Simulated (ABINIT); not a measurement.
# CaO2 (I4/mmm): G0W0 with ABINIT, start to end, part 3 of 3

How does a plane-wave GW calculation on CaO2 (I4/mmm) run from the first input to the gap?

ABINIT 10.8.3; PBEsol and many-body steps on it, plane waves. Known limits of the many-body steps: not at the basis limit; coarse k mesh.

So far. Step 3 (Bands along the symmetry lines): The gap is 2.756 eV, −0.013 eV from the run before at this level. Step 4 (Empty states on the mesh, 4×4×4 mesh, 29 bands): On this mesh the gap is 2.935 eV. The earlier step found 2.769 eV, so this mesh misses an edge.

**5. Screening, 4×4×4 mesh, 25 bands, screening to 87.1 eV**

The RPA dielectric matrix is built and inverted for each q.

This step: RPA screening on PBEsol, plane waves, norm-conserving pseudopotentials.

File run.abi:

```
acell 3*1.0 Angstrom
rprim 
  -1.640122151100 1.640122151100 3.357568460000
  1.640122151100 -1.640122151100 3.357568460000
  1.640122151100 1.640122151100 -3.357568460000
ntypat 2
znucl 20 8
natom 3
typat 1 2 2
xred 
  0.500000000000 0.500000000000 0.000000000000
  0.887950980000 0.887950980000 0.000000000000
  0.112049020000 0.112049020000 0.000000000000
pp_dirpath "pseudos"
pseudos "Ca.upf, O.upf"
ecut 36
ngkpt 4 4 4
nshiftk 1
shiftk 0 0 0
kptopt 1
chksymbreak 0
istwfk *1
occopt 1
irdwfk 1
optdriver 3
nband 25
ecuteps 3.2
inclvkb 2
awtr 1
symchi 1
indata_prefix "in"
outdata_prefix "out"
tmpdata_prefix "tmp"
```

On the command line:

```bash
$ OMP_NUM_THREADS=1 mpirun -n 8 abinit run.abi > log
```

Numbers of over 12 decimals in the logs are rounded to 6 here.

The program printed:

```text
.Version 10.8.3 of ABINIT. v10.8.2 released Aug 2026.

 Symmetries : space group I4/m m m (#139); Bravais tI (body-center tetrag.)
[... echo of the input left out ...]
== DATASET  1 ==================================================================
-   mpi_nproc: 8, omp_nthreads: 1 (-1 if OMP is not activated)

--- !DatasetInfo
iteration_state: {dtset: 1, }
dimensions: {natom: 3, nkpt: 13, mband: 25, nsppol: 1, nspinor: 1, nspden: 1, mpw: 2540, }
cutoff_energies: {ecut:  36.0, pawecutdg:  -1.0, }
electrons: {nelect:   2.20000000E+01, charge:   0.00000000E+00, occopt:   1.00000000E+00, tsmear:   1.00000000E-02, }

 SCREENING: Calculation of the susceptibility and dielectric matrices

 Based on a program developped by R.W. Godby, V. Olevano, G. Onida, and L. Reining.
 Incorporated in ABINIT by V. Olevano, G.-M. Rignanese, and M. Torrent.
.Using double precision arithmetic ; gwpc =  8

[... cell and pseudopotentials left out ...]
--------------------------------------------------------------------------------

 ==== K-mesh for the wavefunctions ====
 Number of points in the irreducible wedge :    13
[... list of points left out ...]
 Together with 16 symmetry operations and time-reversal symmetry
 yields    64 points in the full Brillouin Zone.

 ==== Q-mesh for the screening function ====
 Number of points in the irreducible wedge :    13
[... list of points left out ...]
 Together with 16 symmetry operations and time-reversal symmetry
 yields    64 points in the full Brillouin Zone.

 setmesh: FFT mesh size selected  =    45x   45x   45
          total number of points  =        91125

 vcoul_init : cutoff-mode = AUXILIARY_FUNCTION
 q-points for optical limit:   1
     1)      0.000010    0.000020    0.000030

- screening: taking advantage of time-reversal symmetry
- Maximum band index for partially occupied states nbvw = 11
- Remaining bands to be divided among processors   nbcw = 14
- Number of bands treated by each node ~1

 Number of electrons calculated from density =   22.0000; Expected =   22.0000
 average of density, n =  0.090238
 r_s =    1.3831
 omega_plasma =   28.9768 [eV]

 calculating chi0 at frequencies [eV] :
  1    0.000000E+00    0.000000E+00
  2    0.000000E+00    2.897677E+01

--------------------------------------------------------------------------------
  q-point number  1        q = ( 0.000000, 0.000000, 0.000000) [r.l.u.]
--------------------------------------------------------------------------------
[... chi0 elements left out ...]
 For q-point:  0.000010 0.000020 0.000030
  dielectric constant =   3.2874
  dielectric constant without local fields =   3.5223

  Average fulfillment of the sum rule on Im[epsilon] for q-point    1 :     22.65  [%]
[... wings left out ...]
  q-point number  2        q = ( 0.250000, 0.000000, 0.000000) [r.l.u.]
--------------------------------------------------------------------------------
[... chi0 elements left out ...]
  Average fulfillment of the sum rule on Im[epsilon] for q-point    2 :     43.84  [%]

 [... 11 further q-points ...]
```

Run time: 17 s. Hardware: 8 MPI ranks of Arm Neoverse V1, shared host; peak memory 2.8 GiB.

Numbers from this step:

* ε∞ with local fields, on this mesh, along the program's q direction: 3.287
* the same without local fields: 3.522
* plasma frequency: 28.98 eV
* plane waves in the screening matrix: 69

Local fields lower ε∞ by 7 %. On a Γ-centred mesh this coarse the value itself is usually too large, while a short band sum pulls it down.

**6. Self-energy, 4×4×4 mesh, 25 bands, screening to 87.1 eV**

The self-energy is evaluated for the states that the input lists, and the levels follow from it, in one-shot runs by the linearised quasiparticle equation.

This step: G0W0 on PBEsol, plane waves, norm-conserving pseudopotentials.

Edit run.abi of step 5 so:

```diff
@@ -24,8 +24,19 @@
 irdwfk 1
-optdriver 3
+optdriver 4
 nband 25
+gwcalctyp 0
+ecutsigx 36
+symsigma 1
+nkptgw 3
+kptgw 
+  0.5000000000 0.5000000000 0.5000000000
+  -0.2500000000 -0.2500000000 0.2500000000
+  0.0000000000 0.0000000000 0.0000000000
+bdgw 
+  10 13
+  10 13
+  10 13
 ecuteps 3.2
-inclvkb 2
-awtr 1
-symchi 1
+irdscr 1
+ppmodel 1
 indata_prefix "in"
```

The program printed:

```text
.Version 10.8.3 of ABINIT. v10.8.2 released Aug 2026.

 Symmetries : space group I4/m m m (#139); Bravais tI (body-center tetrag.)
[... echo of the input left out ...]
== DATASET  1 ==================================================================
-   mpi_nproc: 8, omp_nthreads: 1 (-1 if OMP is not activated)

--- !DatasetInfo
iteration_state: {dtset: 1, }
dimensions: {natom: 3, nkpt: 13, mband: 25, nsppol: 1, nspinor: 1, nspden: 1, mpw: 2540, }
cutoff_energies: {ecut:  36.0, pawecutdg:  -1.0, }
electrons: {nelect:   2.20000000E+01, charge:   0.00000000E+00, occopt:   1.00000000E+00, tsmear:   1.00000000E-02, }

 SIGMA: Calculation of the GW corrections

 Based on a program developped by R.W. Godby, V. Olevano, G. Onida, and L. Reining.
 Incorporated in ABINIT by V. Olevano, G.-M. Rignanese, and M. Torrent.
.Using double precision arithmetic ; gwpc =  8

[... cell and pseudopotentials left out ...]
--------------------------------------------------------------------------------

 ==== K-mesh for the wavefunctions ====
 Number of points in the irreducible wedge :    13
[... list of points left out ...]
 Together with 16 symmetry operations and time-reversal symmetry
 yields    64 points in the full Brillouin Zone.

 ==== Q-mesh for screening function ====
 Number of points in the irreducible wedge :    13
[... list of points left out ...]
 Together with 16 symmetry operations and time-reversal symmetry
 yields    64 points in the full Brillouin Zone.

 vcoul_init : cutoff-mode = AUXILIARY_FUNCTION
 q-points for optical limit:   1
     1)      0.000010    0.000020    0.000030
 setmesh: FFT mesh size selected  =   120x  120x  120
          total number of points  =      1728000

 Number of electrons calculated from density =   22.0000; Expected =   22.0000
 average of density, n =  0.090238
 r_s =    1.3831
 omega_plasma =   28.9768 [eV]

 === KS Band Gaps ===
  >>>> For spin  1
   Minimum direct gap =   2.9358 [eV], located at k-point      :   0.5000  0.5000  0.5000
   Fundamental gap    =   2.9348 [eV], Top of valence bands at :   0.5000  0.5000  0.5000
                                       Bottom of conduction at :  -0.2500 -0.2500  0.2500
 SIGMA fundamental parameters:
 PLASMON POLE MODEL  1
 number of plane-waves for SigmaX                 2525
 number of plane-waves for SigmaC and W             69
 number of plane-waves for wavefunctions          2525
 number of bands                                    25
 number of independent spin polarizations            1
 number of spinorial components                      1
 number of k-points in IBZ                          13
 number of q-points in IBZ                          13
 number of symmetry operations                      16
 number of k-points in BZ                           64
 number of q-points in BZ                           64
 number of frequencies for dSigma/dE                 9
 frequency step for dSigma/dE [eV]                0.25
 number of omega for Sigma on real axis              0
 max omega for Sigma on real axis  [eV]           0.00
 zcut for avoiding poles [eV]                     0.10

 EPSILON^-1 parameters (SCR file):
 dimension of the eps^-1 matrix on file             69
 dimension of the eps^-1 matrix used                69
 number of plane-waves for wavefunctions          2525
 number of bands                                    25
 number of q-points in IBZ                          13
 number of frequencies                               2
 number of real frequencies                          1
 number of imag frequencies                          1

 matrix elements of self-energy operator (all in [eV])

 Perturbative Calculation

--- !SelfEnergy_ee
iteration_state: {dtset: 1, }
kpoint     : [   0.500,    0.500,    0.500, ]
spin       : 1
KS_gap     :    2.936
QP_gap     :    5.842
Delta_QP_KS:    2.906
data: !SigmaeeData |
     Band     E0 <VxcDFT>   SigX SigC(E0)      Z dSigC/dE  Sig(E)    E-E0       E
       10   5.158 -20.226 -25.887   5.077   0.796  -0.257 -20.690  -0.465   4.693
       11   5.158 -20.226 -25.887   5.077   0.796  -0.257 -20.690  -0.465   4.693
       12   8.094 -17.996 -11.681  -3.294   0.808  -0.238 -15.555   2.441  10.535
       13   8.174 -12.356  -6.121  -3.213   0.861  -0.161  -9.754   2.602  10.776

--- !SelfEnergy_ee
iteration_state: {dtset: 1, }
kpoint     : [  -0.250,   -0.250,    0.250, ]
spin       : 1
KS_gap     :    3.467
QP_gap     :    6.538
Delta_QP_KS:    3.071
data: !SigmaeeData |
     Band     E0 <VxcDFT>   SigX SigC(E0)      Z dSigC/dE  Sig(E)    E-E0       E
       10   4.626 -19.468 -25.190   5.028   0.795  -0.259 -20.019  -0.551   4.075
       11   4.626 -19.468 -25.190   5.028   0.795  -0.259 -20.019  -0.551   4.075
       12   8.093 -17.545 -11.211  -3.231   0.812  -0.231 -15.025   2.520  10.613
       13   8.460 -12.669  -6.260  -3.260   0.860  -0.163  -9.961   2.708  11.168

--- !SelfEnergy_ee
iteration_state: {dtset: 1, }
kpoint     : [   0.000,    0.000,    0.000, ]
spin       : 1
KS_gap     :    4.770
QP_gap     :    8.275
Delta_QP_KS:    3.505
data: !SigmaeeData |
     Band     E0 <VxcDFT>   SigX SigC(E0)      Z dSigC/dE  Sig(E)    E-E0       E
       10   4.019 -18.590 -24.397   4.978   0.794  -0.259 -19.248  -0.658   3.360
       11   4.019 -18.590 -24.397   4.978   0.794  -0.259 -19.248  -0.658   3.360
       12   8.788 -13.094  -6.455  -3.320   0.858  -0.166 -10.247   2.847  11.635
       13   9.572 -20.399 -12.835  -3.785   0.779  -0.283 -17.453   2.946  12.518

== END DATASET(S) ==============================================================
================================================================================

 -outvars: echo values of variables after computation  --------
           etotal      0.0000000000E+00
            nband          25
             nkpt          13
          spgroup         139
 [... the other variables as echoed above ...]

 Calculation completed.
```

It took 16 s on 8 MPI ranks; peak memory 11 GiB; 2.2 min of CPU time.

This step gave:

| Property | Result |
| --- | --- |
| G0W0 gap on the points computed | 5.842 eV |
| starting gap on the mesh | 2.935 eV |
| k of the valence top | 0.5, 0.5, 0.5 |
| k of the conduction bottom | 0.5, 0.5, 0.5 |
| Z at the valence top | 0.796 |
| Z at the conduction bottom | 0.808 |
| least direct G0W0 gap on the computed points | 5.842 eV |

The gap on the mesh goes from 2.93 eV to 5.84 eV, a correction of +2.91 eV. The start differs from the 2.77 eV found before because the two sample other k points.

Limits: finite bands, cutoff and mesh; coarse k mesh. v1 is the top filled band, c1 the lowest empty one. Levels before and after the correction, in eV, zero at the valence-band top of each column:

```csv
,conduction bottom,valence top
Kohn-Sham,2.93,0.00
G0W0,5.84,0.00
```

```csv
,level,energy (eV)
Kohn-Sham,(0.5 0.5 0.5) v2-v1,0.000
Kohn-Sham,(0.5 0.5 0.5) c1,2.936
Kohn-Sham,(0.5 0.5 0.5) c2,3.017
G0W0,(0.5 0.5 0.5) v2-v1,0.000
G0W0,(0.5 0.5 0.5) c1,5.842
G0W0,(0.5 0.5 0.5) c2,6.083
```

**7. Where the time went**

Times are wall times on 8 MPI ranks of Arm Neoverse V1, shared host, good to a factor of about two.

```csv
step,time,share,memory (GiB)
ground state,20 s,27 %,0.71
bands along the symmetry lines,14 s,19 %,0.63
empty states on the mesh,5.8 s,8 %,0.58
screening,17 s,23 %,2.8
self-energy,16 s,22 %,11
```

**8. Results**

```yaml
pbesol_gap: 2.76 eV, indirect
g0w0_gap_on_the_mesh: 5.84 eV
g0w0_gap_over_the_zone_rigid_shift: 5.66 eV
gw_settings: 4×4×4 mesh, 25 bands, screening to 87.1 eV, Godby-Needs plasmon pole
known_limits: not at the basis limit; coarse k mesh
```

What this shows: G0W0 moves the gap on the mesh from 2.93 eV to 5.84 eV (+2.91 eV), with Z of 0.80 and 0.81 at the edges. The mesh misses the band edges by 0.18 eV in all; a rigid shift gives 5.66 eV for the zone. Local fields lower the RPA ε∞ on this mesh from 3.52 to 3.29; a Γ-centred mesh this coarse tends to raise both, most where the direct gap is narrow, while a short band sum lowers them. Only 3 of the mesh's irreducible points were corrected, so a valley elsewhere could overtake. Bands and cutoff are finite, so the gap is not at the basis limit. The miss can reach some tenths of an eV and take either sign; the mesh is an error of its own. In the G0W0 run levels were corrected at 3 k points alone, so a gap called «on the mesh» is the least over those, and an edge elsewhere would be missed. A denser mesh or path gives a starting gap of 2.76 eV: the GW mesh misses a band edge, so its gaps are not the fundamental one. The 4×4×4 mesh is coarse for this cell, which bears on the long-range parts of exchange and screening.

[Paths, hosts, dates, memory and timing lines, banners, echoed tables and standing remarks are left out of the program output.]

[Logs are printed without paths, hosts, clocks, repeated set-up lines and the standing remarks that a program may print on its own settings, such as how far it seeks lower states.]

[Runs of the session that timed out or met a known fault of the program may be left out.]

[Hosts, paths, dates, database ids (printed as entryN), source tags and the programs' standing remarks are cut or masked in the printed files.]

[G0W0 gaps are taken among the corrected bands and points alone; a level outside them can change the order at an edge.]

[Where the unnamed code stands beside ABINIT at settings called matched, ABINIT's density can come from a denser mesh and the files from another edition; pairs whose starting gaps differed by over 0.03 eV were left out, so agreement reads better than it is.]
